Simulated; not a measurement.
## V_O-V_Sr (0) in a 54-atom cell of SrO (Fm-3m)

Wanted: the geometry of V_O-V_Sr at charge 0 in SrO (Fm-3m), and the states that it brings. We take a cell of 54 host atoms with 1 O and 1 Sr taken out.

Method: plane-wave PAW DFT, r2SCAN; relaxation and single points of a defect supercell.

## (1) The structure

The cell holds 52 atoms: 26 Sr and 26 O. Cell: a = 10.947 Å, b = 10.947 Å, c = 10.947 Å, α = 60.0°, β = 60.0°, γ = 60.0°. It derives from SrO (space group Fm-3m). Nearest the centre at fractional (0.583, 0.583, 0.417): O33 at 2.88 Å, O45 at 2.88 Å, Sr30 at 2.88 Å, Sr42 at 2.88 Å, O35 at 2.88 Å, O47 at 2.88 Å, Sr32 at 2.88 Å, Sr44 at 2.88 Å.

Coordinates:

```xyz
52
Lattice="0.0000 7.7404 7.7404 7.7404 0.0000 7.7404 7.7404 7.7404 0.0000" Properties=species:S:1:pos:R:3 pbc="T T T"
Sr    2.5801    2.5801    2.5801
O     0.0000    0.0000    0.0000
Sr    5.1603    5.1603    2.5801
O     2.5801    2.5801    0.0000
Sr    7.7404    7.7404    2.5801
O     5.1603    5.1603    0.0000
Sr    5.1603    2.5801    5.1603
O     2.5801    0.0000    2.5801
Sr    7.7404    5.1603    5.1603
O     5.1603    2.5801    2.5801
Sr   10.3205    7.7404    5.1603
O     7.7404    5.1603    2.5801
Sr    7.7404    2.5801    7.7404
O     5.1603    0.0000    5.1603
Sr   10.3205    5.1603    7.7404
O     7.7404    2.5801    5.1603
Sr   12.9007    7.7404    7.7404
O    10.3205    5.1603    5.1603
Sr    2.5801    5.1603    5.1603
O     0.0000    2.5801    2.5801
Sr    5.1603    7.7404    5.1603
O     2.5801    5.1603    2.5801
Sr    7.7404   10.3205    5.1603
O     5.1603    7.7404    2.5801
Sr    5.1603    5.1603    7.7404
O     2.5801    2.5801    5.1603
O     5.1603    5.1603    5.1603
Sr   10.3205   10.3205    7.7404
O     7.7404    7.7404    5.1603
Sr    7.7404    5.1603   10.3205
O     5.1603    2.5801    7.7404
Sr   10.3205    7.7404   10.3205
O     7.7404    5.1603    7.7404
Sr   12.9007   10.3205   10.3205
O    10.3205    7.7404    7.7404
Sr    2.5801    7.7404    7.7404
O     0.0000    5.1603    5.1603
Sr    5.1603   10.3205    7.7404
O     2.5801    7.7404    5.1603
Sr    7.7404   12.9007    7.7404
O     5.1603   10.3205    5.1603
Sr    5.1603    7.7404   10.3205
O     2.5801    5.1603    7.7404
Sr    7.7404   10.3205   10.3205
O     5.1603    7.7404    7.7404
Sr   10.3205   12.9007   10.3205
O     7.7404   10.3205    7.7404
Sr    7.7404    7.7404   12.9007
O     5.1603    5.1603   10.3205
Sr   10.3205   10.3205   12.9007
Sr   12.9007   12.9007   12.9007
O    10.3205   10.3205   10.3205
```

Screening for the image-charge correction: ε∞ = 3.86, ε0 = 21.43, computed on the host (DFPT, PBEsol, on the r2SCAN cell), and a cell off the functional's own equilibrium shifts the ionic part.

The cell's shortest repeat is 10.9 Å.

Spin is on, and the cell's moment is fixed at 2 μB.

## (2) Relaxation, r2SCAN

Random displacements of about 0.05 Å break the site symmetry at the start, so that the relaxation can reach a distorted minimum if there is one. Forces are taken at one point at (¼, ¼, ¼). The moment is locked at 2 μB to get this spin state; other moments, where tried, are runs of their own.

Contents of q0_M2.relax/input.yaml:

```yaml
crystal:
  lattice:
    - [0.0, 2.58013597, 2.58013597]
    - [2.58013597, 0.0, 2.58013597]
    - [2.58013597, 2.58013597, 0.0]
  atoms:
    - { symbol: Sr, position: [0.5, 0.5, 0.5] }
    - { symbol: O, position: [0.0, 0.0, 0.0] }
  supercell: [3, 3, 3]
  defects: [{ vacancy: 51 }, { vacancy: 26 }]
basis:
  ecutwfc: 500
  xc_grid: 2
hamiltonian:
  xc: r2scan
  pseudopotentials: { kind: paw, paw: { folder: soft_1 } }
kpoints:
  mp_grid: { grid: [1, 1, 1], shift: [0.25, 0.25, 0.25] }
magnetization:
  spin_polarized: true
  initial_magnetization: 2
  spin_locking: { lock_magnetization: hard }
scf:
  occupations: { method: fixed }
  max_iter: 60
output:
  forces: true
  charged_corrections:
    epsilon: 3.86
    static_epsilon: 21.43
    defect_position: [0.583333, 0.583333, 0.416667]
relax:
  f_tol: 0.02
  max_steps: 80
  random_displacement: { amplitude: 0.05, seed: 7883 }
checkpoint:
  write: "../q0_M2.relax.run"
  compress: false
  write_wavefunctions: true
  write_every: 100000
```

On the command line:

```bash
dft run input.yaml --threads 4 --pin off --max-ram 15073MiB --backend cpu --events-out ev --progress --plain --runs-dir out
```

Numbers of over 12 decimals in the logs are rounded to 6 here.

The log of the run:

```text
[... repeated set-up lines and file paths are left out, and long positions are rounded to six places ...]
Warning: This run holds its total moment fixed (magnetization.spin_locking.lock_magnetization: hard) and mixes its density by anderson or broyden (scf.mixing.algorithm, typed or taken by auto). [...]
Engine: dft, aarch64-unknown-linux-gnu
Pseudopotentials: kind: paw
Pseudopotential: Sr, paw, valence charge 10, recommended cutoff 500 eV (meta_gga), soft_1/Sr.paw
Pseudopotential: O, paw, valence charge 6, recommended cutoff 500 eV (meta_gga), soft_1/O.paw
Functional definition: r2SCAN
  parameter k0 = 0.174
  parameter k1 = 0.065
  parameter a1 = 4.9479
  exchange = r2scan_x(k0 = k0, k1 = k1, a1 = a1)
  correlation = r2scan_c
Crystal: 52 atoms, lattice volume = 927.516 Å³
Basis set: ecut = 500 eV, 23505 PW (Γ), exchange–correlation on 160×160×160 points (8 copies of the dense FFT grid, shifted against one another)
Bands: 261, of which v1, the nominal top of the filled ones, is band 208 counted from 1 (207 counted from 0)
Symmetry: 1 space group operations
k-points: 1
Non-local potential: Sr, projectors of the file, l = 0: 3, l = 1: 2, l = 2: 2
Non-local potential: O, projectors of the file, l = 0: 2, l = 1: 2, l = 2: 1
PAW form: soft (Blöchl's): semilocal exchange-correlation on the pseudo side does not see the compensation charge
PAW frozen core: Sr, regenerated for the run's functional (the file was generated under x = pbe(κ = 0.804, μ = 0.219515), c = pbe(β = 0.066725))
PAW frozen core: O, regenerated for the run's functional (the file was generated under x = pbe(κ = 0.804, μ = 0.219515), c = pbe(β = 0.066725))
PAW one-centre angular grid: Sr, 302 points (default); XC on 160 Gauss nodes
PAW one-centre angular grid: O, 302 points (default); XC on 160 Gauss nodes
Initial density: superposition of atomic densities (chi_scale 0.1, normalization cell, long waves kept (reshape's long-wave potential 0.28 eV rms))
Starting moments: Σ|m| = 2 μB on 52 of 52 sites
Initial wavefunctions: pseudopotential atomic-orbital guess
Functional: x = r2scan, c = r2scan; τ floored in thin density (d = 2e-4 eV/Å³)
SCF iter   1: F=—  HF=-107299.149158 eV  |F-HF|=—  |Δ(HF+E_count)|=         —  Δρ=4.24e-2 (↑3.77e-2 ↓4.24e-2)  dr2=5.28e1  dr2_τ=5.36e-1  dr2_m=6.09e-1  M=2.000 μB ∫|m|=2.152 μB  β_m=1.20  ethr=3.10e-3  ⟨swp⟩=14.0  Hψ=4176  notcnv=0  defer=100
preconditioner: auto → Resta (q_TF=auto, 2.387 Å⁻¹)  ε∞=3.1  [insulator: Δε(μ)=0.247 eV  Ē_g=15.881 eV  n_scr=180 (ndim 8)  ℏωp=23.3 eV  f_vac=0.003  ε∞_Penn≈3.1]
spin=Collinear: Resta preconditioning applied to the charge; magnetization (m = ρ↑ − ρ↓) channel mixes plain (no charge-response kernel on spin).
SCF iter   2: F=—  HF=-107295.115866 eV  |F-HF|=—  |Δ(HF+E_count)|=    4.03e0  Δρ=1.64e-2 (↑1.61e-2 ↓1.64e-2)  dr2=1.13e1  dr2_τ=1.97e-1  dr2_m=1.19e-2  M=2.000 μB ∫|m|=2.389 μB  β_m=1.20  ethr=3.10e-3  ⟨swp⟩=4.5  Hψ=1229  notcnv=0  defer=99  κ⁻¹=1.0e0(r=1)
SCF iter   3: F=—  HF=-107295.483298 eV  |F-HF|=—  |Δ(HF+E_count)|=   3.67e-1  Δρ=2.06e-2 (↑1.03e-2 ↓2.06e-2)  dr2=8.42e0  dr2_τ=1.31e-1  dr2_m=7.46e-1  M=2.000 μB ∫|m|=2.474 μB  β_m=1.20  ethr=2.71e-3  ⟨swp⟩=4.0  Hψ=688  notcnv=0  defer=99  κ⁻¹=2.0e-1(r=2)
SCF iter   4: F=—  HF=-107296.010945 eV  |F-HF|=—  |Δ(HF+E_count)|=   5.28e-1  Δρ=1.34e-2 (↑9.04e-3 ↓1.34e-2)  dr2=5.46e0  dr2_τ=6.75e-2  dr2_m=1.60e-1  M=2.000 μB ∫|m|=2.350 μB  β_m=1.20  ethr=2.02e-3  ⟨swp⟩=3.0  Hψ=729  notcnv=0  defer=98  κ⁻¹=1.4e-2(r=3)
SCF iter   5: F=—  HF=-107297.016108 eV  |F-HF|=—  |Δ(HF+E_count)|=    1.01e0  Δρ=2.36e-2 (↑5.96e-3 ↓2.36e-2)  dr2=8.45e0  dr2_τ=1.48e-1  dr2_m=1.07e0  M=2.000 μB ∫|m|=2.338 μB  β_m=1.20  ethr=1.31e-3  ⟨swp⟩=4.0  Hψ=830  notcnv=0  defer=102  κ⁻¹=5.3e-3(r=4)
SCF iter   6: F=—  HF=-107296.723521 eV  |F-HF|=—  |Δ(HF+E_count)|=   2.93e-1  Δρ=1.63e-2 (↑2.97e-3 ↓1.63e-2)  dr2=3.52e0  dr2_τ=5.96e-2  dr2_m=5.81e-1  M=2.000 μB ∫|m|=2.267 μB  β_m=1.20  ethr=1.31e-3  ⟨swp⟩=3.0  Hψ=581  notcnv=0  defer=101  κ⁻¹=5.0e-3(r=5)
SCF iter   7: F=—  HF=-107296.831114 eV  |F-HF|=—  |Δ(HF+E_count)|=   1.08e-1  Δρ=1.11e-2 (↑1.80e-3 ↓1.11e-2)  dr2=1.83e0  dr2_τ=2.55e-2  dr2_m=2.45e-1  M=2.000 μB ∫|m|=2.286 μB  β_m=1.20  ethr=8.46e-4  ⟨swp⟩=4.5  Hψ=731  notcnv=0  defer=102  κ⁻¹=2.5e-3(r=6)
SCF iter   8: F=—  HF=-107296.818150 eV  |F-HF|=—  |Δ(HF+E_count)|=   1.30e-2  Δρ=9.32e-3 (↑1.62e-3 ↓9.32e-3)  dr2=1.36e0  dr2_τ=1.89e-2  dr2_m=1.68e-1  M=2.000 μB ∫|m|=2.266 μB  β_m=1.20  ethr=4.40e-4  ⟨swp⟩=1.5  Hψ=495  notcnv=0  defer=102  κ⁻¹=8.5e-4(r=7)
SCF iter   9: F=—  HF=-107296.775491 eV  |F-HF|=—  |Δ(HF+E_count)|=   4.27e-2  Δρ=7.64e-3 (↑1.14e-3 ↓7.64e-3)  dr2=9.20e-1  dr2_τ=1.26e-2  dr2_m=1.17e-1  M=2.000 μB ∫|m|=2.249 μB  β_m=1.20  ethr=3.27e-4  ⟨swp⟩=3.0  Hψ=495  notcnv=0  defer=102  κ⁻¹=2.0e-4(r=8)
SCF iter  10: F=—  HF=-107296.741666 eV  |F-HF|=—  |Δ(HF+E_count)|=   3.38e-2  Δρ=3.44e-3 (↑7.39e-4 ↓3.44e-3)  dr2=1.94e-1  dr2_τ=2.44e-3  dr2_m=2.23e-2  M=2.000 μB ∫|m|=2.203 μB  β_m=1.20  ethr=2.21e-4  ⟨swp⟩=4.5  Hψ=504  notcnv=0  defer=102  κ⁻¹=9.3e-5(r=8)
SCF iter  11: F=—  HF=-107296.745170 eV  |F-HF|=—  |Δ(HF+E_count)|=   3.50e-3  Δρ=5.29e-3 (↑7.98e-4 ↓5.29e-3)  dr2=4.46e-1  dr2_τ=5.99e-3  dr2_m=5.61e-2  M=2.000 μB ∫|m|=2.217 μB  β_m=1.20  ethr=4.66e-5  ⟨swp⟩=2.5  Hψ=433  notcnv=0  defer=102  κ⁻¹=3.0e-5(r=8)
SCF iter  12: F=—  HF=-107296.762593 eV  |F-HF|=—  |Δ(HF+E_count)|=   1.74e-2  Δρ=1.25e-2 (↑7.37e-4 ↓1.25e-2)  dr2=2.15e0  dr2_τ=3.13e-2  dr2_m=3.32e-1  M=2.000 μB ∫|m|=2.261 μB  β_m=1.20  ethr=4.66e-5  ⟨swp⟩=3.5  Hψ=603  notcnv=0  defer=102  κ⁻¹=2.8e-5(r=8)
SCF iter  13: F=—  HF=-107296.752183 eV  |F-HF|=—  |Δ(HF+E_count)|=   1.04e-2  Δρ=7.39e-3 (↑4.02e-4 ↓7.39e-3)  dr2=7.80e-1  dr2_τ=1.09e-2  dr2_m=1.13e-1  M=2.000 μB ∫|m|=2.237 μB  β_m=1.20  ethr=4.66e-5  ⟨swp⟩=4.5  Hψ=665  notcnv=0  defer=102  κ⁻¹=2.1e-5(r=8)
SCF iter  14: F=—  HF=-107296.769130 eV  |F-HF|=—  |Δ(HF+E_count)|=   1.69e-2  Δρ=9.39e-3 (↑3.41e-4 ↓9.39e-3)  dr2=1.22e0  dr2_τ=1.76e-2  dr2_m=1.87e-1  M=2.000 μB ∫|m|=2.252 μB  β_m=1.20  ethr=4.66e-5  ⟨swp⟩=2.0  Hψ=449  notcnv=0  defer=102  κ⁻¹=2.3e-5(r=8)
SCF iter  15: F=—  HF=-107296.759927 eV  |F-HF|=—  |Δ(HF+E_count)|=   9.20e-3  Δρ=8.95e-3 (↑3.26e-4 ↓8.95e-3)  dr2=1.11e0  dr2_τ=1.59e-2  dr2_m=1.70e-1  M=2.000 μB ∫|m|=2.248 μB  β_m=1.20  ethr=4.66e-5  ⟨swp⟩=1.0  Hψ=430  notcnv=0  defer=102  κ⁻¹=2.1e-5(r=8)
[...]
SCF iter   5: F=—  HF=-107298.237322 eV  |F-HF|=—  |Δ(HF+E_count)|=   1.70e-3  Δρ=5.43e-5 (↑1.76e-5 ↓5.43e-5)  dr2=4.39e-5  dr2_τ=8.26e-7  dr2_m=5.57e-6  M=2.000 μB ∫|m|=2.202 μB  β_m=1.20  ethr=1.38e-8  ⟨swp⟩=2.0  Hψ=762  notcnv=0  defer=93  κ⁻¹=2.4e-3(r=4)
SCF iter   6: F=—  HF=-107298.237321 eV  |F-HF|=—  |Δ(HF+E_count)|=   8.90e-7  Δρ=1.66e-5 (↑1.11e-5 ↓1.66e-5)  dr2=5.52e-6  dr2_τ=1.11e-7  dr2_m=4.64e-7  M=2.000 μB ∫|m|=2.201 μB  β_m=1.20  ethr=1.06e-8  ⟨swp⟩=2.0  Hψ=644  notcnv=0  defer=93  κ⁻¹=9.1e-4(r=5)
SCF iter   7: F=—  HF=-107298.237322 eV  |F-HF|=—  |Δ(HF+E_count)|=   2.74e-7  Δρ=8.95e-6 (↑7.07e-6 ↓8.95e-6)  dr2=2.15e-6  dr2_τ=2.85e-8  dr2_m=5.97e-8  M=2.000 μB ∫|m|=2.201 μB  β_m=1.20  ethr=1.33e-9  ⟨swp⟩=1.5  Hψ=583  notcnv=0  defer=93  κ⁻¹=2.2e-4(r=6)
SCF iter   8: F=—  HF=-107298.237322 eV  |F-HF|=—  |Δ(HF+E_count)|=   2.31e-7  Δρ=9.47e-6 (↑3.46e-6 ↓9.47e-6)  dr2=1.43e-6  dr2_τ=2.74e-8  dr2_m=1.72e-7  M=2.000 μB ∫|m|=2.201 μB  β_m=1.20  ethr=5.16e-10  ⟨swp⟩=2.0  Hψ=690  notcnv=0  defer=93  κ⁻¹=1.2e-4(r=7)
SCF iter   9: F=—  HF=-107298.237322 eV  |F-HF|=—  |Δ(HF+E_count)|=   4.86e-8  Δρ=5.09e-6 (↑1.95e-6 ↓5.09e-6)  dr2=3.67e-7  dr2_τ=7.14e-9  dr2_m=4.70e-8  M=2.000 μB ∫|m|=2.201 μB  β_m=1.20  ethr=3.44e-10  ⟨swp⟩=2.0  Hψ=655  notcnv=0  defer=93  κ⁻¹=3.2e-5(r=8)
SCF iter  10: F=—  HF=-107298.237322 eV  |F-HF|=—  |Δ(HF+E_count)|=   2.31e-8  Δρ=3.48e-6 (↑1.37e-6 ↓3.48e-6)  dr2=1.77e-7  dr2_τ=3.60e-9  dr2_m=2.28e-8  M=2.000 μB ∫|m|=2.201 μB  β_m=1.20  ethr=8.82e-11  ⟨swp⟩=2.0  Hψ=678  notcnv=0  defer=93  κ⁻¹=1.9e-4(r=8)
SCF iter  11: F=—  HF=-107298.237322 eV  |F-HF|=—  |Δ(HF+E_count)|=   6.43e-9  Δρ=1.31e-6 (↑9.74e-7 ↓1.31e-6)  dr2=3.18e-8  dr2_τ=5.92e-10  dr2_m=1.56e-9  M=2.000 μB ∫|m|=2.201 μB  β_m=1.20  ethr=2.40e-11  ⟨swp⟩=3.5  Hψ=1258  notcnv=0  κ⁻¹=7.0e-5(r=8)
SCF iter  12: F=—  HF=-107298.237322 eV  |F-HF|=—  |Δ(HF+E_count)|=   5.78e-9  Δρ=1.00e-6 (↑6.73e-7 ↓1.00e-6)  dr2=1.74e-8  dr2_τ=3.04e-10  dr2_m=1.06e-9  M=2.000 μB ∫|m|=2.201 μB  β_m=1.20  ethr=7.65e-12  ⟨swp⟩=3.0  Hψ=1096  notcnv=0  κ⁻¹=3.4e-5(r=8)
SCF iter  13: F=-107298.237322 eV  HF=-107298.237322 eV  |F-HF|=3.06e-10  |Δ(HF+E_count)|=   5.84e-9  Δρ=3.53e-7 (↑1.66e-7 ↓3.53e-7)  dr2=2.13e-9  dr2_τ=4.09e-11  dr2_m=2.33e-10  M=2.000 μB ∫|m|=2.201 μB  ethr=4.19e-12  ⟨swp⟩=3.0  Hψ=1256  notcnv=0
SCF 5 converged in 13 iterations: F = -107298.237322 eV  dr2 = 2.13e-9
relax step   5: F+E_penalty+E_count = -107298.23732189 eV  Δ(F+E_penalty+E_count) = -5.281e-4 eV  max|allowed force component| = 8.574e-3 eV/Å  Δτ_max = 0.0066 Å  (13 SCF iters, accepted)
NSCF: frozen V_eff on 1 k-points
the band table was solved once a step of the walk had ended and its energy, with any forces and stress, was formed, with the checks that follow a solve (2810 applications of the Hamiltonian). They found nothing against the state; [...]
iter 1 solved again at ethr=1.00e-12 eV; its pass at ethr=3.10e-3 eV (dr2=2.27e-9 eV) is discarded
SCF iter   1: F=—  HF=-107298.237322 eV  |F-HF|=—  |Δ(HF+E_count)|=         —  Δρ=3.53e-7 (↑1.67e-7 ↓3.53e-7)  dr2=2.15e-9  dr2_τ=4.11e-11  dr2_m=2.33e-10  M=2.000 μB ∫|m|=2.201 μB  β_m=1.20  ethr=1.00e-12  ⟨swp⟩=2.0  Hψ=1871  notcnv=0
SCF iter   2: F=-107298.237322 eV  HF=-107298.237322 eV  |F-HF|=4.22e-10  |Δ(HF+E_count)|=  1.89e-10  Δρ=1.27e-7 (↑1.27e-7 ↓1.24e-7)  dr2=5.91e-10  dr2_τ=1.18e-11  dr2_m=2.37e-11  M=2.000 μB ∫|m|=2.201 μB  ethr=1.00e-12  ⟨swp⟩=2.0  Hψ=894  notcnv=0
SCF 6 converged in 2 iterations: F = -107298.237322 eV  dr2 = 5.91e-10
NSCF: frozen V_eff on 1 k-points
the band table was solved once a step of the walk had ended and its energy, with any forces and stress, was formed, with the checks that follow a solve (1859 applications of the Hamiltonian). They found nothing against the state; [...]
SCF converged after 2 iterations
Stability not checked: this state was not tested for a lower state beside it, because the mixer in use, unlike msr1, does not test its closes by its own steps (another_mixer; see scf.mixing.algorithm and scf.lower_state_search)
Magnetization: 2.0000 μB (209.0000 up, 207.0000 down)
Absolute magnetization: 2.1988 μB (∫|ρ↑−ρ↓|, with the PAW one-centre terms)
Spin contamination: 0.0073 ħ² per cell (⟨S²⟩ above its minimum at these occupations)
Per-site moments (μB) at R_I (Å): [(0.000102209, 1.062783), (0.141906, 1.023314), (0.000101801, 1.062668), [... 49 left out ...]
Free energy (F): -107298.237322 eV
Harris-Foulkes:  -107298.237322 eV  (|F-HF|=4.22e-10)
Internal energy: -107298.237322 eV  (E = F + TS)
E sigma→0 (E₀):  -107298.237322 eV
Fermi energy:    8.159346 (↑ 9.195180, ↓ 7.026321) eV
--- Per-component energies (eV) ---
  E_band       = -2055.253449
  E_kinetic    = 10541.744319
  E_local      = -24919.258472  (includes V_loc(G=0)·N_el)
  E_nonlocal   = 7391.811601
  E_hartree    = 6987.120148
  E_xc         = -6186.374275
  E_vxc        = -7167.015809  (∫ρ·V_xc dr)
  E_paw        = -74783.332529  (= ΣΔE_a)
  E_vpaw       = -2288.720468  (= ΣTr[D̂ρ^β])
  E_aug_tail   = 0.007018  (compensation charges beyond the density's cutoff)
  E_vtau       = 411.937625  (kinetic-family band-sum trace: ∫τ·v_τ [+ j·A + Jᵃ·Aᵃ] dr)
  E_ewald      = -26325.327722
  E_core_change = -4.627410  (= ΣΔE_core)
  E_smearing   = -0.000000  (= −TS)
  E_closure    = 0.000000  (closes the sum)
  Σ components = -107298.237322   (vs F -107298.237322, Δ=0.00e0)
--- Forces (eV/Å), atoms counted from 1 ---
  atom   1  Sr     0.00042995    -0.00003651    -0.00047109
  atom   2  O     -0.00152678    -0.00136015    -0.00217977
  [... 22 atoms left out ...]
  atom  25  Sr     0.00225868    -0.00065271    -0.00122058
  [... 3 atoms left out ...]
  atom  29  O     -0.00093646    -0.00044073     0.00083769
  atom  30  Sr    -0.00085858    -0.00007522    -0.00233120
  [... 1 atom left out ...]
  atom  32  Sr     0.00194066    -0.00051366     0.00116179
  atom  33  O     -0.00075496     0.00424199    -0.00008474
  [... 1 atom left out ...]
  atom  35  O     -0.00314530    -0.00024202    -0.00171535
  [... 6 atoms left out ...]
  atom  42  Sr    -0.00113557    -0.00037657    -0.00342502
  [... 1 atom left out ...]
  atom  44  Sr    -0.00079215     0.00191710     0.00002992
  atom  45  O      0.00631099    -0.00085614    -0.00112447
  [... 1 atom left out ...]
  atom  47  O      0.00004468    -0.00247502    -0.00134588
  [... 5 atoms left out ...]
  max |Σ_I F_I| component: 7.72e-3 eV/Å
--- Band table (eV) ---
  k-point 0 ↑: bands = ["-26.4624", "-26.4298", "-26.4270", "-26.4252", [... 253 left out ...] "15.0156", "15.0821", "15.1178", "15.1661"]
  k-point 0 ↓: bands = ["-26.4351", "-26.4055", "-26.4024", "-26.3951", [... 253 left out ...] "15.0276", "15.0927", "15.1330", "15.1793"]
--- Relaxed structure (5 steps of the walk, 5 accepted, 0 SCFs on fresh bases) ---
  F+E_penalty+E_count = -107298.23732189 eV   max|allowed force component| = 8.574e-3 eV/Å
  atoms:
    - { symbol: Sr, position: [0.167251, 0.167498, 0.165967] }
    - { symbol: O, position: [-0.002406, -0.002163, 0.002591] }
    [... 22 atoms left out ...]
    - { symbol: Sr, position: [0.500812, 0.500969, 0.171139] }
    [... 3 atoms left out ...]
    - { symbol: O, position: [0.320096, 0.320359, 0.680221] }
    - { symbol: Sr, position: [0.492311, 0.838831, 0.161629] }
    [... 1 atom left out ...]
    - { symbol: Sr, position: [0.492421, 0.838933, 0.508007] }
    - { symbol: O, position: [0.320406, 0.683090, 0.317520] }
    [... 1 atom left out ...]
    - { symbol: O, position: [0.320436, 0.683110, 0.679813] }
    [... 6 atoms left out ...]
    - { symbol: Sr, position: [0.838591, 0.492598, 0.161617] }
    [... 1 atom left out ...]
    - { symbol: Sr, position: [0.838687, 0.492681, 0.508001] }
    - { symbol: O, position: [0.682898, 0.320635, 0.317484] }
    [... 1 atom left out ...]
    - { symbol: O, position: [0.682854, 0.320679, 0.679799] }
    [... 5 atoms left out ...]
```

The job ended after 5.1 min (4 threads of Arm Neoverse V2, shared host; peak memory 3.7 GiB).

Step by step:

| step | energy less that of the first step (eV) | largest force component (eV/Å) |
| --- | --- | --- |
| 1 | 0.0000 | 1.3280 |
| 2 | -1.2345 | 0.7313 |
| 3 | -1.4778 | 0.1131 |
| 4 | -1.4858 | 0.0325 |
| 5 | -1.4863 | 0.0086 |

The atoms that moved most (Å, from the sites as typed, ahead of the random displacement, the mean shift of all atoms taken out):

| atom | dx | dy | dz | length |
| --- | --- | --- | --- | --- |
| O45 | -0.225 | 0.001 | 0.020 | 0.226 |
| O33 | 0.000 | -0.225 | 0.020 | 0.226 |
| O35 | 0.225 | -0.001 | 0.020 | 0.226 |
| O47 | -0.001 | 0.225 | 0.020 | 0.225 |
| O29 | 0.000 | 0.000 | -0.210 | 0.210 |
| Sr30 | -0.001 | -0.101 | -0.024 | 0.104 |
| Sr42 | -0.101 | -0.001 | -0.024 | 0.103 |
| Sr32 | 0.101 | 0.001 | -0.022 | 0.103 |

The largest force component ends at 0.0086 eV/Å, within the tolerance of 0.02 eV/Å. The energy fell by 1.49 eV, counted from the randomly displaced start.

Neighbours of the ideal centre at the end:

| atom | distance (Å) |
| --- | --- |
| Sr42 | 2.964 |
| Sr30 | 2.966 |
| Sr44 | 2.971 |
| Sr32 | 2.973 |
| O45 | 3.073 |
| O33 | 3.074 |
| O47 | 3.078 |
| O35 | 3.080 |

(Continued in part 2 of 2.)

[Logs are printed without paths, hosts, clocks, repeated set-up lines and the standing remarks that a program may print on its own settings, such as how far it seeks lower states.]

[Hosts, paths, dates, database ids (printed as entryN), source tags and the programs' standing remarks are cut or masked in the printed files.]

[A defect's name tells the site on which it was built; relaxed atoms can leave that site.]

[For some hosts the program warned that the k-mesh of the response run may be too coarse for force constants and the static dielectric constant; such warnings are not shown here.]
